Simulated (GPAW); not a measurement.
**LiBr (P6_3mc): G0W0 on several meshes in GPAW**

Aim: the GW shift of LiBr (P6_3mc) against the k mesh.

Program: GPAW 26.7.0. Level of theory: LDA and many-body steps on it, plane waves. Results are calculated unless marked as measured.

Report form: the programs' logs are mostly left out.

### Step 1. The starting structure

Symmetry: P6_3mc, No. 186, hexagonal system. The conventional cell has a = 4.140 Å, b = 4.140 Å, c = 6.693 Å, α = 90.00°, β = 90.00°, γ = 120.00°. Nearest to Li lie 4 Br at 2.52 to 2.54 Å. Br has 4 Li at 2.52 to 2.54 Å nearest. Farther neighbours and most contacts between anions are not listed.

Coordinates:

```
Li Br
1.0
     4.13987    0.00000    0.00000
    -2.06994    3.58523    0.00000
     0.00000    0.00000    6.69329
Li Br
2 2
Cartesian
  2.0699 1.1951 5.8692
  0.0000 2.3902 2.5225
  2.0699 1.1951 3.3341
  0.0000 2.3902 6.6807
```

The cell and positions are those that the Materials Project relaxed with its own functionals (PBE, PBE+U or r2SCAN), kept fixed. This is not the form that LiBr usually takes at ambient conditions.

### Step 2. Empty states on the mesh, 3×3×2 mesh, 344 bands

This step: GPAW 26.7.0; DFT, LDA, plane waves, PAW.

The sums over transitions need many empty states on a uniform mesh; this step solves for them.

run.py reads:

```python
import json
import numpy as np
from gpaw.mpi import world
from gpaw import GPAW

calc = GPAW('gs.gpw').fixed_density(kpts={'size': (3, 3, 2), 'gamma': True},
    parallel={'domain': 1, 'band': 1},
    txt='nscf.txt')
calc.diagonalize_full_hamiltonian(nbands=344)
calc.write('full.gpw', mode='all')
res = {}
kpts = calc.get_ibz_k_points()
res['kpts'] = kpts
res['eigenvalues'] = [calc.get_eigenvalues(kpt=k) for k in range(len(kpts))]
res['n_electrons'] = calc.get_number_of_electrons()

if world.rank == 0:
    with open('result.json', 'w') as f:
        json.dump(res, f, default=lambda x: x.tolist())
```

Run with:

```bash
$ mpirun -n 4 gpaw python run.py
```

Elapsed: 61 s, on 4 MPI ranks of Arm Neoverse V2, shared host; peak memory 3.5 GiB; 4 min of CPU time.

This step gave:

```yaml
gap: 4.632 eV
k_of_the_valence_top: 0, 0, 0
k_of_the_conduction_bottom: 0, 0, 0
least_direct_gap: 4.632 eV
k_points_computed: 6
lowest_point_of_the_top_converged_band_above_the_valence_top: 126.0476 eV
```

On this mesh the gap is 4.632 eV.

### Step 3. 3×3×2

G0W0 replaces the xc potential by the self-energy, built once from these orbitals. Only a window of levels is corrected, while the sums run over the empty bands that the input names.

This step: G0W0 on LDA, plane waves, PAW.

run.py reads:

```python
import json
import numpy as np
from gpaw.mpi import world
from gpaw.response.g0w0 import G0W0

gw = G0W0('full.gpw',
    filename='gw',
    kpts=[0],
    bands=(6, 10),
    ecut=39,
    nbands=54,
    integrate_gamma='WS',
    ppa=True)
gw.calculate()
res = {mode: {k: v for k, v in r.items() if k != 'sigma_eskwn'}
       for mode, r in gw.all_results.items()}

if world.rank == 0:
    with open('result.json', 'w') as f:
        json.dump(res, f, default=lambda x: x.tolist())
```

Run with:

```bash
$ mpirun -n 4 gpaw python run.py
```

The job ended after 6.3 s (4 MPI ranks; peak memory 1.1 GiB).

Numbers from this step:

```
G0W0 gap on the points computed              : 6.855 eV
least direct G0W0 gap on the computed points : 6.855 eV
Z at the valence top                         : 0.8280
Z at the conduction bottom                   : 0.8580
starting gap on the mesh                     : 4.632 eV
k of the valence top                         : 0, 0, 0
k of the conduction bottom                   : 0, 0, 0
```

The gap on the mesh goes from 4.63 eV to 6.86 eV, a correction of +2.22 eV.

### Step 4. Empty states on the mesh, 3×3×4 mesh, 64 bands

This step: DFT, LDA, plane waves, PAW.

run.py reads:

```python
import json
import numpy as np
from gpaw.mpi import world
from gpaw import GPAW

calc = GPAW('gs.gpw').fixed_density(kpts={'size': (3, 3, 4), 'gamma': True},
    nbands=74,
    convergence={'bands': 64},
    txt='nscf.txt')
calc.write('full.gpw', mode='all')
res = {}
kpts = calc.get_ibz_k_points()
res['kpts'] = kpts
res['eigenvalues'] = [calc.get_eigenvalues(kpt=k) for k in range(len(kpts))]
res['n_electrons'] = calc.get_number_of_electrons()

if world.rank == 0:
    with open('result.json', 'w') as f:
        json.dump(res, f, default=lambda x: x.tolist())
```

Run with:

```bash
$ mpirun -n 4 gpaw python run.py
```

It took 15 s on 4 MPI ranks; peak memory 0.73 GiB.

Numbers from this step:

| Item | Value |
| --- | --- |
| gap | 4.632 eV |
| k of the valence top | 0, 0, 0 |
| k of the conduction bottom | 0, 0, 0 |
| least direct gap | 4.632 eV |
| k points computed | 10 |
| lowest point of the top converged band, above the valence top | 37.61 eV |

On this mesh the gap is 4.632 eV.

### Step 5. 3×3×4

This step: G0W0 on LDA, plane waves, PAW.

run.py reads:

```python
import json
import numpy as np
from gpaw.mpi import world
from gpaw.response.g0w0 import G0W0

gw = G0W0('full.gpw',
    filename='gw',
    kpts=[0],
    bands=(6, 10),
    ecut=39,
    nbands=54,
    integrate_gamma='WS',
    ppa=True)
gw.calculate()
res = {mode: {k: v for k, v in r.items() if k != 'sigma_eskwn'}
       for mode, r in gw.all_results.items()}

if world.rank == 0:
    with open('result.json', 'w') as f:
        json.dump(res, f, default=lambda x: x.tolist())
```

Run with:

```bash
$ mpirun -n 4 gpaw python run.py
```

The job ended after 13 s (4 MPI ranks; peak memory 0.99 GiB; 50 s of CPU time).

This step gave:

- G0W0 gap on the points computed: 6.852 eV
- least direct G0W0 gap on the computed points: 6.852 eV
- Z at the valence top: 0.8281
- Z at the conduction bottom: 0.8583
- starting gap on the mesh: 4.632 eV
- k of the valence top: 0, 0, 0
- k of the conduction bottom: 0, 0, 0

Against G0W0 in GPAW (3×3×2 mesh, 54 bands, screening to 39 eV, Godby-Needs plasmon pole), the gap moves by −0.003 eV.

### Step 6. The runs together

Times are wall times on 4 MPI ranks of Arm Neoverse V2, shared host, good to a factor of about two.

| run | mesh | bands | screening cutoff (eV) | DFT gap (eV) | gap on the mesh (eV) | direct (eV) | time |
| --- | --- | --- | --- | --- | --- | --- | --- |
| 3×3×2 | 3×3×2 | 54 | 39 | 4.632 | 6.855 | 6.855 | 6.3 s |
| 3×3×4 | 3×3×4 | 54 | 39 | 4.632 | 6.852 | 6.852 | 13 s |

### Step 7. Summary of results

```yaml
3x3x2: 6.855 eV
3x3x4: 6.852 eV
known_limits: not at the basis limit; no spin-orbit coupling; coarse k mesh
```

**Reading.** 3×3×4: −0.003 eV against 3×3×2. Bands and cutoff are finite, so the gap is not at the basis limit. The miss can reach some tenths of an eV and take either sign; the mesh is an error of its own. These stock PAW sets were not made for GW; the filled d or f shell of Br lies in the frozen core, which bears on start and correction. In the G0W0 runs levels were corrected at 1 k point alone, so a gap called «on the mesh» is the least over those, and an edge elsewhere would be missed. The 3×3×2 mesh is coarse for this cell, which bears on the long-range parts of exchange and screening. Mesh or cutoff lie under what a gap needs, so these runs test behaviour and cost; their gaps are not to be quoted. The many-body steps are scalar-relativistic: spin-orbit coupling is not in them.

[Paths, hosts, dates, memory and timing lines, banners, echoed tables and standing remarks are left out of the program output.]

[Logs are printed without paths, hosts, clocks, repeated set-up lines and the standing remarks that a program may print on its own settings, such as how far it seeks lower states.]

[Runs of the session that timed out or met a known fault of the program may be left out.]

[Hosts, paths, dates, database ids (printed as entryN), source tags and the programs' standing remarks are cut or masked in the printed files.]
